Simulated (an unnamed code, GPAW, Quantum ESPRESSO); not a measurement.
# Monolayer T-TiS2: surface electronic structure, part 4 of 7

Aim: the bands that angle-resolved photoemission would see on monolayer T-TiS2, and the vacuum level.

unnamed code, Quantum ESPRESSO 7.5 and GPAW 26.7.0; DFT, PBEsol, plane-wave PAW, default files, scalar-relativistic (the session's first sound run).

So far, gap on the k-mesh (eV): step 3 (relaxation, PBEsol) 0.0578; step 4 (layer-resolved bands, DOS and potential, PBEsol) 0.0696; step 5 (Quantum ESPRESSO: self-consistent run) 0.0708.

## 7. Projected DOS and spectra

Level of this step: DFT, PBEsol, plane waves, ultrasoft GBRV pseudopotentials, scalar-relativistic (Quantum ESPRESSO).

projwfc.x splits the states by atom and shell, which the spectra need, since each shell has its own cross section.

Input file projwfc.in:

```
&projwfc
  prefix = 'pes'
  outdir = './tmp'
  filpdos = 'pes'
  ngauss = 0
  degauss = 0.00882
  DeltaE = 0.05
  Emin = -31.45
  Emax = 10.55
/
```

Run with:

```bash
$ OMP_NUM_THREADS=1 mpirun -n 4 projwfc.x -in projwfc.in > projwfc.out
```

What it wrote:

```text
[banner, memory and clock lines left out]
Program PROJWFC v.7.5 starts

          URL

     ./tmp/pes.save/

     IMPORTANT: XC functional enforced from input :
     Exchange-correlation= PBESOL
                           (   1   4  10   8   0   0   0)
     Any further DFT definition will be discarded
     Please, verify this is what you really want

     Check: negative core charge=   -0.000001

     negative rho (up, down):  3.948E-03 0.000E+00

     Gaussian broadening (read from input): ngauss,degauss=   0    0.008820

     Calling projwave ....
     one sub-group per band group will be used

     linear algebra parallelized on   4 procs

  Problem Sizes
  natomwfc =           18
  nx       =            9
  nbnd     =           20
  nkstot   =           19
  npwx     =         1321
  nkb      =           54

     Atomic states used for projection
     (read from pseudopotential files):

     state #   1: atom   1 (S  ), wfc  1 (l=0 m= 1)
     state #   2: atom   1 (S  ), wfc  2 (l=1 m= 1)
     state #   3: atom   1 (S  ), wfc  2 (l=1 m= 2)
     state #   4: atom   1 (S  ), wfc  2 (l=1 m= 3)
     state #   5: atom   2 (Ti ), wfc  1 (l=0 m= 1)
     state #   6: atom   2 (Ti ), wfc  2 (l=1 m= 1)
     state #   7: atom   2 (Ti ), wfc  2 (l=1 m= 2)
     state #   8: atom   2 (Ti ), wfc  2 (l=1 m= 3)
     state #   9: atom   2 (Ti ), wfc  3 (l=0 m= 1)
     state #  10: atom   2 (Ti ), wfc  4 (l=2 m= 1)
     state #  11: atom   2 (Ti ), wfc  4 (l=2 m= 2)
     state #  12: atom   2 (Ti ), wfc  4 (l=2 m= 3)
     state #  13: atom   2 (Ti ), wfc  4 (l=2 m= 4)
     state #  14: atom   2 (Ti ), wfc  4 (l=2 m= 5)
     state #  15: atom   3 (S  ), wfc  1 (l=0 m= 1)
     state #  16: atom   3 (S  ), wfc  2 (l=1 m= 1)
     state #  17: atom   3 (S  ), wfc  2 (l=1 m= 2)
     state #  18: atom   3 (S  ), wfc  2 (l=1 m= 3)

 k =   0.0000000000  0.0000000000  0.0000000000
==== e(   1) =   -58.90419 eV ====
     psi = 0.978*[#   5]+0.008*[#   2]+0.008*[#  16]+0.003*[#   9]+0.002*[#   1]
          +0.002*[#  15]
    |psi|^2 = 1.000
==== e(   2) =   -35.25377 eV ====
     psi = 0.989*[#   6]+0.004*[#   1]+0.004*[#  15]
    |psi|^2 = 0.999
==== e(   3) =   -35.19250 eV ====
     psi = 0.498*[#   7]+0.498*[#   8]
    |psi|^2 = 0.999
==== e(   4) =   -35.19250 eV ====
     psi = 0.498*[#   7]+0.498*[#   8]
    |psi|^2 = 0.999
==== e(   5) =   -15.08784 eV ====
     psi = 0.343*[#   9]+0.317*[#   1]+0.317*[#  15]+0.009*[#   5]+0.006*[#   2]
          +0.006*[#  16]
    |psi|^2 = 1.000
==== e(   6) =   -13.76034 eV ====
     psi = 0.492*[#   1]+0.492*[#  15]+0.008*[#   6]+0.002*[#   2]+0.002*[#  16]

    |psi|^2 = 0.996
==== e(   7) =    -6.12322 eV ====
     psi = 0.349*[#   2]+0.349*[#  16]+0.171*[#  10]+0.038*[#   1]+0.038*[#  15]
          +0.033*[#   9]+0.009*[#   5]
    |psi|^2 = 0.987
==== e(   8) =    -4.37979 eV ====
     psi = 0.173*[#  13]+0.173*[#  14]+0.127*[#   3]+0.127*[#   4]+0.127*[#  17]
          +0.127*[#  18]+0.063*[#  11]+0.063*[#  12]
    |psi|^2 = 0.983
==== e(   9) =    -4.37979 eV ====
     psi = 0.173*[#  13]+0.173*[#  14]+0.127*[#   3]+0.127*[#   4]+0.127*[#  17]
          +0.127*[#  18]+0.063*[#  11]+0.063*[#  12]
    |psi|^2 = 0.983
==== e(  10) =    -2.83914 eV ====
     psi = 0.496*[#   2]+0.496*[#  16]+0.002*[#   6]+0.001*[#   1]+0.001*[#  15]

    |psi|^2 = 0.996
==== e(  11) =    -1.47637 eV ====
     psi = 0.247*[#   3]+0.247*[#   4]+0.247*[#  17]+0.247*[#  18]+0.001*[#   7]
          +0.001*[#   8]
    |psi|^2 = 0.992
==== e(  12) =    -1.47637 eV ====
     psi = 0.247*[#   3]+0.247*[#   4]+0.247*[#  17]+0.247*[#  18]+0.001*[#   7]
          +0.001*[#   8]
    |psi|^2 = 0.992
==== e(  13) =    -1.08504 eV ====
     psi = 0.324*[#  11]+0.324*[#  12]+0.151*[#  13]+0.151*[#  14]
    |psi|^2 = 0.955
==== e(  14) =    -1.08504 eV ====
     psi = 0.324*[#  11]+0.324*[#  12]+0.151*[#  13]+0.151*[#  14]
    |psi|^2 = 0.955
==== e(  15) =    -0.34600 eV ====
     psi = 0.771*[#  10]+0.078*[#   2]+0.078*[#  16]+0.011*[#   9]+0.007*[#   1]
          +0.007*[#  15]+0.002*[#   5]
    |psi|^2 = 0.954
==== e(  16) =     2.27546 eV ====
     psi = 0.156*[#  13]+0.156*[#  14]+0.121*[#   3]+0.121*[#   4]+0.121*[#  17]
          +0.121*[#  18]+0.090*[#  11]+0.090*[#  12]
    |psi|^2 = 0.977
[...]
psi = 0.156*[#  13]+0.156*[#  14]+0.121*[#   3]+0.121*[#   4]+0.121*[#  17]
          +0.121*[#  18]+0.090*[#  11]+0.090*[#  12]
[...]
psi = 0.047*[#   9]+0.011*[#   1]+0.011*[#  15]+0.004*[#  10]+0.004*[#   2]
          +0.004*[#  16]
[...]
psi = 0.134*[#   9]+0.030*[#   1]+0.030*[#  15]+0.012*[#   2]+0.012*[#  16]
          +0.003*[#  10]
[...]
k =   0.0000000000  0.0962250449  0.0000000000
[...]
psi = 0.978*[#   5]+0.007*[#   2]+0.007*[#  16]+0.002*[#   9]+0.002*[#   1]
          +0.002*[#  15]
[...]
psi = 0.989*[#   6]+0.004*[#   1]+0.004*[#  15]
[...]
psi = 0.498*[#   7]+0.498*[#   8]
[...]
psi = 0.498*[#   7]+0.498*[#   8]
[...]
psi = 0.329*[#   9]+0.322*[#   1]+0.322*[#  15]+0.009*[#   5]+0.007*[#   2]
          +0.007*[#  16]
[...]
+0.001*[#   2]+0.001*[#  16]
[...]
+0.035*[#   9]+0.009*[#   5]
[...]
+0.119*[#  18]+0.051*[#  11]+0.051*[#  12]+0.045*[#   2]+0.045*[#  16]

[...]
+0.130*[#  18]+0.069*[#  11]+0.069*[#  12]
[...]
+0.018*[#  18]+0.009*[#  13]+0.009*[#  14]+0.003*[#   6]+0.002*[#  11]
          +0.002*[#  12]
[...]
+0.073*[#  12]+0.027*[#  10]+0.022*[#  13]+0.022*[#  14]+0.011*[#   9]
          +0.009*[#   1]+0.009*[#  15]+0.001*[#   7]+0.001*[#   8]
[...]
+0.100*[#  12]+0.039*[#  13]+0.039*[#  14]+0.001*[#   7]+0.001*[#   8]

[...]
+0.034*[#   3]+0.034*[#   4]+0.034*[#  17]+0.034*[#  18]+0.007*[#   9]
          +0.006*[#   2]+0.006*[#  16]+0.005*[#   1]+0.005*[#  15]
[...]
+0.072*[#   4]+0.072*[#  17]+0.072*[#  18]
[...]
+0.023*[#  17]+0.023*[#  18]+0.014*[#  11]+0.014*[#  12]+0.009*[#  13]
          +0.009*[#  14]+0.003*[#   9]+0.002*[#   1]+0.002*[#  15]
[...]
+0.105*[#  18]+0.096*[#  11]+0.096*[#  12]+0.005*[#   1]+0.005*[#  15]
          +0.002*[#   2]+0.002*[#  16]
[...]
+0.118*[#  18]+0.101*[#  11]+0.101*[#  12]
[...]
+0.003*[#  16]
[...]
k =   0.0000000000  0.3849001794  0.0000000000
[...]
+0.003*[#   2]+0.003*[#  16]
[...]
+0.001*[#   7]+0.001*[#   8]+0.001*[#   1]+0.001*[#  15]
[...]
+0.006*[#   3]+0.006*[#   4]+0.006*[#  17]+0.006*[#  18]
[...]
+0.019*[#  18]+0.007*[#   9]+0.001*[#   1]+0.001*[#  15]
[...]
psi = 0.013*[#   9]
[...]
k =   0.0000000000  0.4811252243  0.0000000000
[...]
+0.003*[#  15]+0.002*[#   6]
[...]
+0.005*[#   9]+0.004*[#  11]+0.004*[#  12]+0.003*[#   6]
[...]
+0.004*[#   3]+0.004*[#   4]+0.004*[#  17]+0.004*[#  18]
[...]
+0.013*[#  17]+0.013*[#  18]
[...]
+0.014*[#   4]+0.014*[#  17]+0.014*[#  18]+0.007*[#   9]
[...]
+0.004*[#  13]+0.004*[#  14]
[...]
+0.001*[#   2]+0.001*[#  16]
[...]
k =   0.0000000000 -0.5773502691  0.0000000000
[...]
+0.004*[#  15]+0.002*[#   6]
[...]
psi = 0.459*[#  13]+0.459*[#  14]+0.036*[#  11]+0.036*[#  12]
[...]
psi = 0.005*[#   2]+0.005*[#  16]
[...]
psi = 0.002*[#   2]+0.002*[#  16]
[...]
k =   0.0833333333  0.1443375673  0.0000000000
[...]
psi = 0.988*[#   6]+0.003*[#   1]+0.003*[#  15]
[...]
psi = 0.496*[#   7]+0.496*[#   8]+0.001*[#   9]
[...]
psi = 0.498*[#   7]+0.498*[#   8]
[...]
psi = 0.003*[#  13]+0.003*[#  14]
[...]
k =   0.0833333333  0.2405626121  0.0000000000
[...]
psi = 0.015*[#   9]+0.004*[#  10]+0.002*[#   1]+0.002*[#  15]
[...]
psi = 0.006*[#  13]+0.006*[#  14]
[...]
k =   0.0833333333  0.3367876570  0.0000000000
[...]
k =   0.0833333333  0.4330127019  0.0000000000
[...]
k =   0.0833333333  0.5292377467  0.0000000000
[...]
k =   0.1666666667  0.2886751346  0.0000000000
[...]
psi = 0.007*[#   9]+0.002*[#  10]+0.001*[#  11]+0.001*[#  12]
[...]
psi = 0.010*[#  13]+0.010*[#  14]
[...]
k =   0.1666666667  0.3849001794  0.0000000000
[...]
psi = 0.004*[#  13]+0.004*[#  14]+0.002*[#   9]
[...]
k =   0.1666666667  0.4811252243  0.0000000000
[...]
k =   0.1666666667  0.5773502691  0.0000000000
[...]
+0.002*[#   7]+0.002*[#   8]+0.002*[#   1]+0.002*[#  15]
[...]
+0.021*[#   1]+0.021*[#  15]+0.019*[#   9]+0.003*[#  10]
[...]
+0.025*[#  18]+0.002*[#   1]+0.001*[#   9]+0.002*[#  15]
[...]
+0.017*[#   1]+0.017*[#  15]+0.016*[#  10]+0.012*[#   9]
[...]
psi = 0.009*[#  10]
[...]
k =   0.2500000000  0.4330127019  0.0000000000
[...]
+0.001*[#   8]
[...]
+0.001*[#   8]
[...]
+0.006*[#  13]+0.006*[#  14]+0.003*[#   6]
[...]
+0.006*[#  11]+0.006*[#  12]+0.005*[#   6]
[...]
+0.008*[#  18]
[...]
+0.024*[#  10]+0.008*[#   1]+0.008*[#  15]+0.002*[#   9]
[...]
psi = 0.007*[#  13]+0.007*[#  14]+0.003*[#  11]+0.003*[#  12]
[...]
+0.002*[#  15]+0.002*[#   2]+0.002*[#  16]
[...]
+0.002*[#   5]+0.001*[#  11]+0.001*[#  12]
[...]
k =   0.2500000000  0.5292377467  0.0000000000
[...]
+0.003*[#   9]
[...]
+0.001*[#   6]
[...]
+0.006*[#   6]+0.005*[#   1]+0.005*[#  15]
[...]
+0.018*[#   1]+0.018*[#  15]+0.014*[#  10]+0.004*[#   9]
[...]
+0.012*[#   1]+0.012*[#  15]+0.004*[#   6]
[...]
+0.021*[#  10]
[...]
+0.010*[#   1]+0.010*[#  15]+0.005*[#  10]+0.001*[#   9]
[...]
+0.017*[#   1]+0.017*[#  15]+0.003*[#  10]+0.002*[#   9]
[...]
+0.004*[#   5]+0.002*[#   1]+0.002*[#  15]
[...]
+0.002*[#  13]+0.002*[#  14]+0.001*[#   5]
[...]
k =   0.3333333333  0.5773502691  0.0000000000
[...]
+0.004*[#   9]
[...]
+0.075*[#  12]+0.035*[#   2]+0.035*[#  16]+0.014*[#  13]+0.014*[#  14]
          +0.004*[#   7]+0.004*[#   8]
[...]
+0.075*[#  12]+0.035*[#   2]+0.035*[#  16]+0.014*[#  13]+0.014*[#  14]
          +0.004*[#   7]+0.004*[#   8]
[...]
+0.040*[#  10]+0.007*[#   5]
[...]
psi = 0.340*[#   2]+0.340*[#  16]+0.070*[#  13]+0.070*[#  14]+0.044*[#  11]
          +0.044*[#  12]+0.018*[#   1]+0.018*[#  15]+0.012*[#   3]+0.012*[#   4]
          +0.012*[#  17]+0.012*[#  18]
[...]
psi = 0.340*[#   2]+0.340*[#  16]+0.070*[#  13]+0.070*[#  14]+0.044*[#  11]
          +0.044*[#  12]+0.018*[#   1]+0.018*[#  15]+0.012*[#   3]+0.012*[#   4]
          +0.012*[#  17]+0.012*[#  18]
[...]
==== e(  13) =    -0.44332 eV ====
     psi = 0.916*[#  10]+0.021*[#   9]+0.005*[#   3]+0.005*[#   4]+0.005*[#  17]
          +0.005*[#  18]
    |psi|^2 = 0.957
==== e(  14) =     0.14498 eV ====
     psi = 0.310*[#  13]+0.310*[#  14]+0.100*[#  11]+0.100*[#  12]+0.040*[#   2]
          +0.040*[#  16]+0.020*[#   3]+0.020*[#   4]+0.020*[#  17]+0.020*[#  18]

    |psi|^2 = 0.981
==== e(  15) =     0.14498 eV ====
     psi = 0.310*[#  13]+0.310*[#  14]+0.100*[#  11]+0.100*[#  12]+0.040*[#   2]
          +0.040*[#  16]+0.020*[#   3]+0.020*[#   4]+0.020*[#  17]+0.020*[#  18]

    |psi|^2 = 0.981
==== e(  16) =     1.81007 eV ====
     psi = 0.238*[#  11]+0.238*[#  12]+0.078*[#  13]+0.078*[#  14]+0.067*[#   2]
          +0.067*[#  16]+0.033*[#   3]+0.033*[#   4]+0.033*[#  17]+0.033*[#  18]
          +0.014*[#   1]+0.014*[#  15]
    |psi|^2 = 0.929
==== e(  17) =     1.81007 eV ====
     psi = 0.238*[#  11]+0.238*[#  12]+0.078*[#  13]+0.078*[#  14]+0.067*[#   2]
          +0.067*[#  16]+0.033*[#   3]+0.033*[#   4]+0.033*[#  17]+0.033*[#  18]
          +0.014*[#   1]+0.014*[#  15]
    |psi|^2 = 0.929
==== e(  18) =     6.19052 eV ====
     psi = 0.249*[#   9]+0.027*[#   3]+0.027*[#   4]+0.027*[#  17]+0.027*[#  18]
          +0.026*[#  10]+0.005*[#   5]
    |psi|^2 = 0.388
==== e(  19) =     6.82789 eV ====
     psi = 0.018*[#  11]+0.018*[#  12]+0.009*[#   2]+0.009*[#  16]
    |psi|^2 = 0.058
==== e(  20) =     6.82789 eV ====
     psi = 0.018*[#  11]+0.018*[#  12]+0.009*[#   2]+0.009*[#  16]
    |psi|^2 = 0.058

Lowdin Charges:

     Atom #   1: total charge =   6.4844, s =  1.8581,
     Atom #   1: total charge =   6.4844, p =  4.6263, pz=  1.5856, px=  1.5204, py=  1.5204,
     Atom #   1: total charge =   6.4844, d =  0.0000, dz2=  0.0000, dxz=  0.0000, dyz=  0.0000, dx2-y2=  0.0000, dxy=  0.0000,
     Atom #   2: total charge =  10.8373, s =  2.5175,
     Atom #   2: total charge =  10.8373, p =  5.9943, pz=  1.9993, px=  1.9975, py=  1.9975,
     Atom #   2: total charge =  10.8373, d =  2.3254, dz2=  0.2802, dxz=  0.5802, dyz=  0.5802, dx2-y2=  0.4425, dxy=  0.4425,
     Atom #   3: total charge =   6.4844, s =  1.8581,
     Atom #   3: total charge =   6.4844, p =  4.6263, pz=  1.5856, px=  1.5204, py=  1.5204,
     Atom #   3: total charge =   6.4844, d =  0.0000, dz2=  0.0000, dxz=  0.0000, dyz=  0.0000, dx2-y2=  0.0000, dxy=  0.0000,
     Spilling Parameter:   0.0081
```

Numbers from this step:

```
gap from the DOS mesh                          : 0.071 eV
share of occupied states in no projected shell : 0.0117 of the occupied states in the window
```

Maxima picked by a test of local sharpness, so broad peaks and shoulders can be missing; peaks within 0.45 eV of a curve's cut are left out. Valence peaks, by row:

| photon energy (eV) | binding energy (eV) | height (% of the maximum within 13 eV) | main shell | its share (%) |
| --- | --- | --- | --- | --- |
| 21.2 | 4.124 | 62.56 | S 3p | 70.97 |
| 21.2 | 2.824 | 100 | S 3p | 54.17 |
| 21.2 | 1.774 | 53.95 | S 3p | 75.21 |
| 100 | 12.07 | 39.63 | S 3s | 84.46 |
| 100 | 4.124 | 59 | S 3p | 60.07 |
| 100 | 2.824 | 100 | Ti 3d | 55.81 |
| 1254 | 12.07 | 100 | S 3s | 98.2 |
| 1254 | 4.124 | 35.02 | S 3p | 79.79 |
| 1254 | 2.824 | 42.34 | S 3p | 80.51 |
| 1254 | 1.774 | 29.09 | S 3p | 87.77 |
| 1487 | 12.07 | 100 | S 3s | 98.37 |
| 1487 | 4.124 | 30.69 | S 3p | 78.55 |
| 1487 | 2.824 | 36.35 | S 3p | 80.91 |
| 1487 | 1.774 | 25.2 | S 3p | 87.41 |
| 5415 | 12.07 | 100 | S 3s | 98.82 |
| 5415 | 4.124 | 12.69 | S 3p | 57.76 |
| 5415 | 2.774 | 12.23 | S 3p | 72.81 |

Spectra as before, but with a recipe of its own (widths, and in some runs the light), which changes peak heights and what is resolved: Gaussian 0.6 eV, Lorentzian 0.1 eV plus 0.03 times the binding energy, unpolarised light, analyser at 60°, emission 30° from the normal, Fermi edge at 77 K; some photon energies differ too.

(Continued in part 5 of 7.)

[Logs are printed without paths, hosts, clocks, repeated set-up lines and the standing remarks that a program may print on its own settings, such as how far it seeks lower states.]

[Hosts, paths, dates, database ids (printed as entryN), source tags and the programs' standing remarks are cut or masked in the printed files.]

[Maps of the electrostatic potential energy from the unnamed code leave out the sawtooth potential of an applied field or a dipole correction, so their vacuum need not be flat; work functions include it.]
